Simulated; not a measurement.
## Collinear magnetic orders of EuSe

Does EuSe prefer parallel or opposed moments?

Main program and level: unnamed code; PBEsol with U = 6 eV on Eu f; plane-wave spin-polarised DFT, collinear, default PAW files, self-consistent single point.

This is a report of a sequence of runs, with most program output left out.

### 1. Starting point

Symmetry: Fm-3m, No. 225, cubic system. The conventional cell has a = 6.191 Å, b = 6.191 Å, c = 6.191 Å, α = 90.00°, β = 90.00°, γ = 90.00°. Eu has 6 Se at 3.10 Å nearest. Se has 6 Eu at 3.10 Å nearest. Farther neighbours and most contacts between anions are not listed.

### 2. Run 1 (ferro +)

A self-consistent run from these starting moments shows which magnetic state they lead to.

All moments start parallel, the simplest order.

input.yaml reads:

```yaml
crystal:
  lattice:
    - [0.0, 3.0955, 3.0955]
    - [3.0955, 0.0, 3.0955]
    - [3.0955, 3.0955, 0.0]
  atoms:
    - { symbol: Eu, position: [0.0, 0.0, 0.0], spin: 7.0 }
    - { symbol: Se, position: [0.5, 0.5, 0.5] }
magnetization:
  spin_polarized: true
kpoints:
  mp_grid: { grid: [8, 8, 8] }
hamiltonian:
  xc: pbesol
  hubbard: { sites: [{ species: Eu, l: f, u_eff: 6.0 }] }
scf:
  occupations: { method: fermi_dirac, width: 0.02 }
checkpoint:
  write: ground.run
  compress: false
  write_wavefunctions: false
  write_every: 100000
```

Started as:

```console
dft run input.yaml --threads 2 --pin off --max-ram 5120MiB --backend cpu --events-out ev --progress --plain --runs-dir out
```

The job ended after 6 s (2 threads of Arm Neoverse V2, shared host; peak memory 0.43 GiB).

Site moment by atom:

```
atom  site moment (μB)
 Eu1              6.89
 Se2             -0.07
```

The run ends ferromagnetic, with moments up to 6.89 μB.

### 3. Start 2: antiferro q=(0,1/2,1/2) +−

Wavevectors q are in fractions of the reciprocal vectors of the first cell as typed.

Now an order with opposed moments, at the same cutoff and smearing.

The cell is doubled to 4 atoms to hold this order.

input.yaml, the sections that differ from step 2:

```yaml
crystal:
  lattice:
    - [0.0, 3.0955, 3.0955]
    - [6.191, 0.0, 6.191]
    - [6.191, 3.0955, 3.0955]
  atoms:
    - { symbol: Eu, position: [0.0, 0.0, 0.0], spin: 7.0 }
    - { symbol: Eu, position: [0.0, 0.5, 0.0], spin: -7.0 }
    - { symbol: Se, position: [0.5, 0.0, 0.5] }
    - { symbol: Se, position: [0.5, 0.5, 0.5] }
kpoints:
  mp_grid: { grid: [8, 4, 8] }
# magnetization, hamiltonian, scf, checkpoint: as in step 2
```

Run time: 27 s. Hardware: 2 threads; peak memory 0.73 GiB; 54 s of CPU time.

Site moment by atom:

```
atom  site moment (μB)
 Eu1              6.89
 Eu2             -6.89
 Se3              0.02
 Se4             -0.02
```

The run ends antiferromagnetic, with moments up to 6.89 μB, 2.53 meV an atom above the first run in free energy.

### 4. Run 3 (antiferro q=(0,0,1/2) +−)

The cell is doubled to 4 atoms to hold this order.

This run holds the same structure in another cell (b 8.755 → 4.378 Å, c 7.582 → 8.755 Å, α 30.0 → 60.0°, β 54.7 → 60.0°).

input.yaml, the sections that differ from step 3:

```yaml
crystal:
  lattice:
    - [0.0, 3.0955, 3.0955]
    - [3.0955, 0.0, 3.0955]
    - [6.191, 6.191, 0.0]
  atoms:
    - { symbol: Eu, position: [0.0, 0.0, 0.0], spin: 7.0 }
    - { symbol: Eu, position: [0.0, 0.0, 0.5], spin: -7.0 }
    - { symbol: Se, position: [0.5, 0.5, 0.25] }
    - { symbol: Se, position: [0.5, 0.5, 0.75] }
kpoints:
  mp_grid: { grid: [8, 8, 4] }
# magnetization, hamiltonian, scf, checkpoint: as in step 3
```

Run time: 29 s. Hardware: 2 threads; peak memory 0.68 GiB.

Site moment by atom:

```
atom  site moment (μB)
 Eu1              6.90
 Eu2             -6.90
 Se3              0.00
 Se4              0.00
```

The run ends antiferromagnetic, with moments up to 6.90 μB, 0.524 meV an atom above the first run in free energy.

### 5. Ranking

Lowest of the starts tried; no proof of the ground state. Ranking, by row:

```
               typed order        final state  order kept  energy over the lowest (meV an atom)  energy (meV a magnetic atom)  largest moment (μB)  net moment (μB a cell)  atoms
                   ferro +      ferromagnetic         yes                                     0                             0                 6.89                       7      2
  antiferro q=(0,0,1/2) +-  antiferromagnetic         yes                                 0.524                         1.049                6.896                       0      4
antiferro q=(0,1/2,1/2) +-  antiferromagnetic         yes                                 2.531                         5.063                6.886                       0      4
```

### 6. Against a Heisenberg model

Couplings from a run on the lowest state (constrained moments), the nearest shells, then any above a tenth of the largest J:

```
 pair  distance (Å)  mean J (meV)  range within the shell (meV)
Eu–Eu          4.38         0.331                             0
Eu–Eu          6.19        -0.203                             0
Eu–Eu          7.58        0.0012                             0
Eu–Eu          8.76       0.00420                             0
Eu–Eu          9.79       -9.4e-4                             0
```

With E = −Σ J e·e over ordered pairs, summed pair by pair out to 10.72 Å, the orders cost (meV a magnetic atom):

```
               typed order  self-consistent  from the couplings
                   ferro +              0.0                 0.0
  antiferro q=(0,0,1/2) +-              1.0                 1.5
antiferro q=(0,1/2,1/2) +-              5.1                 5.3
```

### 7. Outcome

```json
{
 "lowest state found": "ferromagnetic (typed ferro +)",
 "largest site moment in that state": "6.89 μB",
 "net moment a cell in that state": "7 μB",
 "next state": "antiferromagnetic, 1.05 meV a magnetic atom higher"
}
```

Of the runs that finished, the ferromagnetic state from the start «ferro +» lies lowest, with moments up to 6.89 μB, 1.0 meV a magnetic atom below the next, an antiferromagnetic state. The two lowest states lie so close that the mesh, the functional or spin–orbit coupling could swap them. The moments on Eu change by no more than 1 % between the orders, so they keep their size. The couplings rank the orders as the self-consistent runs do; the largest miss is 0.492 meV, on an order at 1.05 meV.

What this leaves open: Only 3 distinct collinear end states were compared; further patterns, canted and longer-period orders are not in the ranking. The cell is a database entry; whether it is the phase that this substance takes at low temperature was not checked, so the results belong to this structure alone. The 4f shell is half filled, so it carries no orbital moment to first order.

[Logs and program files are shortened in this print: banners, set-up blocks, solver, clock and traceback lines can be left out without a mark of their own.]

[Logs are printed without paths, hosts, clocks, repeated set-up lines and the standing remarks that a program may print on its own settings, such as how far it seeks lower states.]

[Hosts, paths, dates, database ids (printed as entryN), source tags and the programs' standing remarks are cut or masked in the printed files.]

[Where a cell is said to come from a database of computed structures, the database is the Materials Project.]
